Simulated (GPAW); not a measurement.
**Cost against accuracy in the optics of Ca3SiS (model structure)**

Settings are changed, step by step, from a base run on Ca3SiS (model structure). The structure is a model built here, which may or may not match a known phase. It was built so: All Ge replaced by Si and O replaced by S in the Pm-3m structure of Ca3GeO. The cell given below was relaxed beforehand with the unnamed code.

Method: DFT, PBE, plane-wave PAW (GPAW data sets), scalar-relativistic, RPA, optical limit, in GPAW 26.7.0.

### 1. The starting structure

The structure is cubic, space group Pm-3m (No. 221). The conventional cell has a = 5.232 Å, b = 5.232 Å, c = 5.232 Å, α = 90.00°, β = 90.00°, γ = 90.00°. Nearest to Ca lie 2 S at 2.62 Å and 4 Si at 3.70 Å and 8 Ca at 3.70 Å. S has 6 Ca at 2.62 Å nearest. Si has 12 Ca at 3.70 Å nearest. All Ge replaced by Si and O replaced by S in the Pm-3m structure of Ca3GeO. Farther neighbours and most contacts between anions are not listed.

### 2. Ground state

First the ground state: is it a metal or has it a gap?

This step: DFT, PBE, plane-wave PAW (GPAW data sets), scalar-relativistic, ground state (GPAW 26.7.0).

Contents of gs.py:

```python
from ase import Atoms
from ase.dft.bandgap import bandgap
from gpaw import GPAW, PW, FermiDirac

atoms = Atoms(['Ca', 'Ca', 'Ca', 'S', 'Si'],
              cell=[[5.23177891, 0.00000000, 0.00000000],
                    [0.00000000, 5.23177891, 0.00000000],
                    [0.00000000, 0.00000000, 5.23177891]],
              scaled_positions=[[0.50000000, 0.00000000, 0.50000000],
                                [1.00000000, 0.50000000, 0.50000000],
                                [0.50000000, 0.50000000, 0.00000000],
                                [0.50000000, 0.50000000, 0.50000000],
                                [0.00000000, 1.00000000, 1.00000000]],
              pbc=[True, True, True])
atoms.calc = GPAW(mode=PW(450), xc='PBE', kpts={'size': (5, 5, 5), 'gamma': True},
                  occupations=FermiDirac(0.05), maxiter=150, txt='gs.txt')
print('energy (eV)', atoms.get_potential_energy())
print('Fermi level (eV)', atoms.calc.get_fermi_level())
print('valence electrons', atoms.calc.get_number_of_electrons())
print('gap (eV)', bandgap(atoms.calc, output=None)[0])
print('direct gap (eV)', bandgap(atoms.calc, direct=True, output=None)[0])
atoms.calc.write('gs.gpw')
```

The run is started by

```console
$ OMP_NUM_THREADS=1 python gs.py
```

Numbers of over 12 decimals in the logs are rounded to 6 here.

The program printed:

```text
__  _  _
 | _ |_)|_||  |
 |__||  | ||/\| - 26.7.0

Versions:
  Python: 3.12.14
  ASE:    3.29.0
  Numpy:  2.5.5
  Scipy:  1.18.1
  Libxc:  7.0.0

Input parameters:
  mode=PW(ecut=450.000000),
  kpts=MonkhorstPack(size=(5, 5, 5), gamma=True),
  maxiter=150,
  occupations=Occupations(name='fermi-dirac', width=0.05, fixmagmom=False),
  xc=XC(name='PBE')

Diagonalizing LCAO Hamiltonian
Converting LCAO to pw mode
[...]
|         12 |        -9.654 |     2.000 |
|         13 |        -1.745 |     2.000 |
[...]
|         21 |         5.113 |     0.410 |
|         22 |         5.462 |     0.000 |

Gap: 0.158 eV
Transition (v -> c):
  (s=0, k=0, n=19, [0.00, 0.00, 0.00]) -> (s=0, k=0, n=20, [0.00, 0.00, 0.00])
No difference between direct/indirect transitions

--- standard output ---
energy (eV) -19.641004
Fermi level (eV) 5.044838
valence electrons 40.0
gap (eV) 0.157796
direct gap (eV) 0.157796
[key lines of the parts left out:]
Converged in 13 steps
Free energy:     -19.641945
dipole moment: (5.839526, -5.839529, -5.839529)  # |e|*Ang
```

Run time: 20 s. Hardware: 1 thread of Arm Neoverse V1, shared host; peak memory 0.17 GiB.

This step gave:

* energy: -19.64 eV
* Fermi energy: 5.045 eV
* gap on the k-mesh: 0.1578 eV
* direct gap on the mesh: 0.1578 eV
* electrons: 40

There is a gap, 0.16 eV on this mesh (points off the mesh can give less), so no carriers' term is needed.

### 3. Bands for the response

At the fixed density, many empty bands are solved on the mesh of the response, since the spectrum sums over them.

This step: DFT, PBE, plane-wave PAW (GPAW data sets), scalar-relativistic, bands at fixed density (GPAW 26.7.0).

Contents of nscf.py:

```python
from ase.dft.bandgap import bandgap
from gpaw import GPAW, FermiDirac

calc = GPAW('gs.gpw').fixed_density(kpts={'size': (6, 6, 6), 'gamma': True}, nbands=55, convergence={'bands': 49},
                                    occupations=FermiDirac(0.001), txt='nscf.txt')
print('gap (eV)', bandgap(calc, output=None)[0])
print('direct gap (eV)', bandgap(calc, direct=True, output=None)[0])
calc.write('full.gpw', mode='all')
```

The run is started by

```console
$ OMP_NUM_THREADS=1 python nscf.py
```

The program printed:

```text
Diagonalizing LCAO Hamiltonian
Converting LCAO to pw mode
convergence criteria:
- Maximum integral of absolute [eigenst]ate change: 4e-08 eV^2 / valence electron
maximum number of iterations: 150

SCF iterations
|iter     |      energy | eigst |  dens |
|iter:   1||             | +3.26 |       |
|iter:   2||             | +1.96 |       |
|iter:   3||             | +0.98 |       |
[...]
|iter:  10||             | -5.92 |       |
|iter:  11||             | -6.73 |       |
|iter:  12||             | -7.44c|       |
SCF steps: 12
  __  _  _
 | _ |_)|_||  |
 |__||  | ||/\| - 26.7.0

Versions:
  Python: 3.12.14
  ASE:    3.29.0
  Numpy:  2.5.5
  Scipy:  1.18.1
  Libxc:  7.0.0

Input parameters:
  mode=PW(ecut=450.000000),
  convergence={'bands': 49},
  gpts=array([27, 27, 27]),
  kpts=MonkhorstPack(size=(6, 6, 6), gamma=True),
  maxiter=150,
  nbands=55,
  occupations=Occupations(name='fermi-dirac', width=0.001, fixmagmom=False),
  parallel={},
  xc=XC(name='PBE')

--- standard output ---
gap (eV) 0.153473
direct gap (eV) 0.153473
```

Wall time 76 s (1 thread); peak memory 0.24 GiB.

Read-outs, printed or worked out from the files:

```
gap on the k-mesh      : 0.1535 eV
direct gap on the mesh : 0.1535 eV
```

### 4. Dielectric function, RPA

Transitions between filled and empty bands, summed over the zone, give the optical response, so mesh, band count and broadening shape it.

The induced potential is part of this response.

This step: DFT, PBE, plane-wave PAW (GPAW data sets), scalar-relativistic, RPA, optical limit (GPAW 26.7.0).

Contents of df.py:

```python
from gpaw.response.df import DielectricFunction

df = DielectricFunction('full.gpw', frequencies={'type': 'nonlinear', 'domega0': 0.03, 'omega2': 8},
                        ecut=30,
                        eta=0.2,
                        nbands=49,
                        txt='df.txt')
for direction in ['x']:
    df.get_dielectric_function(xc='RPA', direction=direction, filename=f'df_{direction}.csv')
```

The run is started by

```console
$ OMP_NUM_THREADS=1 python df.py
```

The program printed:

```text
Using integrator: PointIntegrator
NonLinearFrequencyDescriptor(from 0.000 to 53.918 eV, 475 points)
Nonperiodic BCs:  [False False False]
Using integrator: PointIntegrator
NonLinearFrequencyDescriptor(from 0.000 to 53.918 eV, 475 points)
Nonperiodic BCs:  [False False False]

Calculating chi0 body with:
    Ground state adapter containing:
    Number of spins: 1
    Number of kpoints: 216
    Number of irreducible kpoints: 20
    Number of completely occupied states: 20
    Number of partially occupied states: 20

    Linear response parametrization:
    q_c: [0.0, 0.0, 0.0]
[...]
Calculating chi0 optical extensions with:
    Ground state adapter containing:
    Number of spins: 1
    Number of kpoints: 216
    Number of irreducible kpoints: 20
    Number of completely occupied states: 20
    Number of partially occupied states: 20

    Linear response parametrization:
    Number of frequency points: 475
    Planewave cutoff: 30.0
    Number of bands: 49
    Number of planewaves: 57
    Broadening (eta): 0.2
Integrating chi0 head and wings.

Symmetries of q_c:
    Direct symmetries (Uq -> q): 48
    Indirect symmetries (TUq -> q): 0
In total 48 allowed symmetries.

20 groups of equivalent kpoints. 90.740741% reduction.

Integral kind: spectral function wings
```

It took 14 s on 1 thread; peak memory 0.31 GiB.

This step gave:

```
electronic dielectric constant ε∞, mean over x, y and z (by symmetry where fewer were run) : 100.0
```

The Im ε, E ∥ x has structure finer than the step of the table below, so its rows give means over 0.5 eV, whole bins alone (the curve runs from 0 to 13.8 eV). Peaks (eV: height): 0.18: 60.9.

Sum at mesh points, not converged in k; values under the direct gap are tails of Lorentzian lines. Im ε, E ∥ x against photon energy; means over each step:

```csv
photon energy (eV),"Im ε, E ∥ x"
0.5,27.5
1.0,13.7
1.5,11.6
2.0,12.0
2.5,9.76
3.0,9.40
3.5,6.46
4.0,4.58
4.5,3.84
5.0,3.80
5.5,2.73
6.0,1.99
6.5,1.76
7.0,2.12
7.5,2.28
8.0,2.53
8.5,2.00
9.0,1.94
9.5,1.29
10.0,1.12
10.5,0.994
11.0,0.891
11.5,0.977
12.0,0.667
12.5,0.465
13.0,0.468
13.5,0.494
```

### 5. Local-field cutoff, 130 eV

Local fields come from the short-wavelength part of the response; the cutoff sets how many plane waves describe it.

df.py, as its differences from that of step 4:

```diff
@@ -3,3 +3,3 @@
 df = DielectricFunction('full.gpw', frequencies={'type': 'nonlinear', 'domega0': 0.03, 'omega2': 8},
-                        ecut=30,
+                        ecut=130,
                         eta=0.2,
```

The run is started by

```console
$ OMP_NUM_THREADS=1 python df.py
```

The program printed:

```text
Using integrator: PointIntegrator
NonLinearFrequencyDescriptor(from 0.000 to 53.918 eV, 475 points)
Nonperiodic BCs:  [False False False]
Using integrator: PointIntegrator
NonLinearFrequencyDescriptor(from 0.000 to 53.918 eV, 475 points)
Nonperiodic BCs:  [False False False]

Calculating chi0 body with:
    Ground state adapter containing:
    Number of spins: 1
    Number of kpoints: 216
    Number of irreducible kpoints: 20
    Number of completely occupied states: 20
    Number of partially occupied states: 20

    Linear response parametrization:
    q_c: [0.0, 0.0, 0.0]
[...]
Calculating chi0 optical extensions with:
    Ground state adapter containing:
    Number of spins: 1
    Number of kpoints: 216
    Number of irreducible kpoints: 20
    Number of completely occupied states: 20
    Number of partially occupied states: 20

    Linear response parametrization:
    Number of frequency points: 475
    Planewave cutoff: 130.0
    Number of bands: 49
    Number of planewaves: 461
    Broadening (eta): 0.2
Integrating chi0 head and wings.

Symmetries of q_c:
    Direct symmetries (Uq -> q): 48
    Indirect symmetries (TUq -> q): 0
In total 48 allowed symmetries.

20 groups of equivalent kpoints. 90.740741% reduction.

Integral kind: spectral function wings
```

It took 87 s on 1 thread; peak memory 4.8 GiB.

This step gave:

* electronic dielectric constant ε∞, mean over x, y and z (by symmetry where fewer were run): 99.70

The runs together. The Im ε by photon energy; read off at these points:

```csv
photon energy (eV),base run,"local-field cutoff, 130 eV"
0.000,0,0
0.182,60.9,60.9
0.250,54.3,54.3
0.500,23.8,23.7
0.750,16.1,16.0
1.000,13.5,13.4
1.250,11.5,11.4
1.500,11.5,11.3
1.750,12.1,11.8
2.000,12.2,11.8
2.250,11.2,10.9
2.500,9.27,8.99
2.750,10.1,9.77
3.000,9.64,9.42
3.250,7.54,7.47
3.500,6.52,6.44
3.750,5.54,5.56
4.000,4.41,4.47
4.250,4.05,4.08
4.500,3.79,3.78
4.750,3.81,3.78
5.000,3.80,3.77
5.250,3.59,3.64
5.500,2.67,2.70
5.750,2.11,2.12
6.000,2.00,1.98
6.250,1.86,1.86
6.500,1.68,1.67
6.750,1.89,1.85
7.000,2.21,2.04
7.250,2.12,1.89
7.500,2.19,1.92
7.750,2.67,2.32
8.000,2.59,2.38
8.250,2.16,2.01
8.500,1.99,1.85
8.750,1.90,1.73
9.000,2.05,1.89
9.250,1.68,1.75
9.500,1.25,1.33
9.750,1.05,1.05
10.000,1.13,1.10
10.250,1.15,1.15
10.500,0.985,0.993
10.750,0.869,0.853
11.000,0.883,0.826
11.250,0.953,0.896
11.500,1.01,0.985
11.750,0.872,0.905
12.000,0.645,0.659
12.250,0.542,0.540
12.500,0.457,0.449
12.750,0.412,0.390
13.000,0.461,0.418
13.250,0.544,0.478
13.500,0.508,0.457
13.750,0.404,0.364
```

ε∞ goes from 100 to 99.7, at 1.8 times the base run's time with the bands' step included (this step alone took 87 s, against 14 s).

The Im ε (base run) has its highest peak at 0.182 eV. 

### 6. A changed input

In this try the input is made faulty on purpose, to show what that does.

Contents of df.py:

```python
from gpaw.response.df import DielectricFunction

df = DielectricFunction('full.gpw', frequencies={'type': 'nonlinear', 'domega0': 0.03, 'omega2': 8},
                        ecut=30,
                        eta=0.2,
                        nbands=109,
                        txt='df.txt')
for direction in ['x']:
    df.get_dielectric_function(xc='RPA', direction=direction, filename=f'df_{direction}.csv')
```

The run is started by

```console
$ OMP_NUM_THREADS=1 python df.py
```

The program printed:

```text

--- standard output ---
[traceback left out]
AssertionError: (109, 55)
```

Run time: 1.3 s. Hardware: 1 thread; peak memory 0.13 GiB.

The run ended with an error.

The fault put into the input: more bands than the ground-state file holds.

The cure is to go back to the base run's input.

### 7. Broadening, 0.02 eV

The broadening is typed; it stands in for lifetimes and for the finite mesh, and it sets peak heights.

df.py, as its differences from that of step 6:

```diff
@@ -4,4 +4,4 @@
                         ecut=30,
-                        eta=0.2,
-                        nbands=109,
+                        eta=0.02,
+                        nbands=49,
                         txt='df.txt')
```

The run is started by

```console
$ OMP_NUM_THREADS=1 python df.py
```

The program printed:

```text
Using integrator: PointIntegrator
NonLinearFrequencyDescriptor(from 0.000 to 53.918 eV, 475 points)
Nonperiodic BCs:  [False False False]
Using integrator: PointIntegrator
NonLinearFrequencyDescriptor(from 0.000 to 53.918 eV, 475 points)
Nonperiodic BCs:  [False False False]

Calculating chi0 body with:
    Ground state adapter containing:
    Number of spins: 1
    Number of kpoints: 216
    Number of irreducible kpoints: 20
    Number of completely occupied states: 20
    Number of partially occupied states: 20

    Linear response parametrization:
    q_c: [0.0, 0.0, 0.0]
[...]
Calculating chi0 optical extensions with:
    Ground state adapter containing:
    Number of spins: 1
    Number of kpoints: 216
    Number of irreducible kpoints: 20
    Number of completely occupied states: 20
    Number of partially occupied states: 20

    Linear response parametrization:
    Number of frequency points: 475
    Planewave cutoff: 30.0
    Number of bands: 49
    Number of planewaves: 57
    Broadening (eta): 0.02
Integrating chi0 head and wings.

Symmetries of q_c:
    Direct symmetries (Uq -> q): 48
    Indirect symmetries (TUq -> q): 0
In total 48 allowed symmetries.

20 groups of equivalent kpoints. 90.740741% reduction.

Integral kind: spectral function wings
```

It took 14 s on 1 thread; peak memory 0.31 GiB.

Read-outs, printed or worked out from the files:

```
electronic dielectric constant ε∞, mean over x, y and z (by symmetry where fewer were run) : 229.1
```

The Im ε has structure finer than the step of the table below, so its rows give means over 0.25 eV, whole bins alone (the curve runs from 0 to 13.8 eV). Peaks (eV: height): base run 0.182: 60.9; broadening, 0.02 eV 0.151: 579.

The runs together. The Im ε by photon energy; means over each step:

```csv
photon energy (eV),base run,"broadening, 0.02 eV"
0.25,50.7,150
0.50,24.6,18.6
0.75,16.4,13.6
1.00,13.6,14.2
1.25,11.7,11.1
1.50,11.5,11.3
1.75,12.0,14.4
2.00,12.2,13.9
2.25,11.2,12.3
2.50,9.40,7.93
2.75,10.0,12.0
3.00,9.59,11.2
3.25,7.60,7.04
3.50,6.47,7.16
3.75,5.54,5.45
4.00,4.47,3.40
4.25,4.03,4.09
4.50,3.80,3.55
4.75,3.82,3.86
5.00,3.81,3.88
5.25,3.54,4.34
5.50,2.68,2.33
5.75,2.14,1.59
6.00,1.99,1.88
6.25,1.86,1.75
6.50,1.71,1.21
6.75,1.90,1.64
7.00,2.18,2.58
7.25,2.14,1.96
7.50,2.22,1.91
7.75,2.63,3.32
8.00,2.58,2.95
8.25,2.18,1.99
8.50,1.99,1.94
8.75,1.92,1.73
9.00,2.01,2.63
9.25,1.69,1.66
9.50,1.27,1.05
9.75,1.06,0.735
10.00,1.13,1.14
10.25,1.14,1.27
10.50,0.986,0.917
10.75,0.875,0.734
11.00,0.885,0.818
11.25,0.955,0.949
11.50,1.00,1.19
11.75,0.867,0.944
12.00,0.650,0.538
12.25,0.543,0.478
12.50,0.460,0.366
12.75,0.417,0.293
13.00,0.465,0.407
13.25,0.538,0.618
13.50,0.503,0.565
```

ε∞ goes from 100 to 229, at about the same cost with the bands' step included (this step alone took 14 s, against 14 s).

### 8. Runs side by side

Missteps, static runs and runs along another axis are left out of this table.

Times include the step that made the bands; memory is that of the last step alone.

Times are for 1 thread of Arm Neoverse V1, shared host. The series side by side:

```csv
no.,run,"electronic dielectric constant ε∞, mean over x, y and z (by symmetry where fewer were run)",time,memory (GiB)
1,"dielectric function, RPA",100.0,91 s,0.31
2,"local-field cutoff, 130 eV",99.70,2.7 min,4.8
3,"broadening, 0.02 eV",229.1,91 s,0.31
```

### 9. Summary of results

```
electronic dielectric constant ε∞, mean over x, y and z (by symmetry where fewer were run) (RPA) : 100
```

ε∞, missteps apart, moves most in “broadening, 0.02 eV” (+129 %). It changes by under 1 % in “local-field cutoff, 130 eV”. On the mesh the gap is 0.15 eV and the least direct gap 0.15 eV. Across the runs of step 8 the electronic dielectric constant ε∞, mean over x, y and z (by symmetry where fewer were run) runs from 99.7 (local-field cutoff, 130 eV) to 229 (broadening, 0.02 eV), while the wall time spans a factor of 1.8. Excitons and phonon-assisted transitions are missing; PBE gaps are as a rule too small, which pulls the onset down and ε∞ up. The curves end at 14 eV, about where the summed bands run out. The gap is small and seen on the mesh alone; bands may touch between the points, and no carriers' term was added. In the base run the sum runs over mesh points 0.20 Å⁻¹ apart with no interpolation, so peaks are partly noise of the mesh; over so small a direct gap single mesh points weigh heavily, so ε∞, n and their changes from run to run can be far off.

[Machine, clock and banner lines and Python warnings are left out of the logs.]

[Logs are printed without paths, hosts, clocks, repeated set-up lines and the standing remarks that a program may print on its own settings, such as how far it seeks lower states.]

[Hosts, paths, dates, database ids (printed as entryN), source tags and the programs' standing remarks are cut or masked in the printed files.]
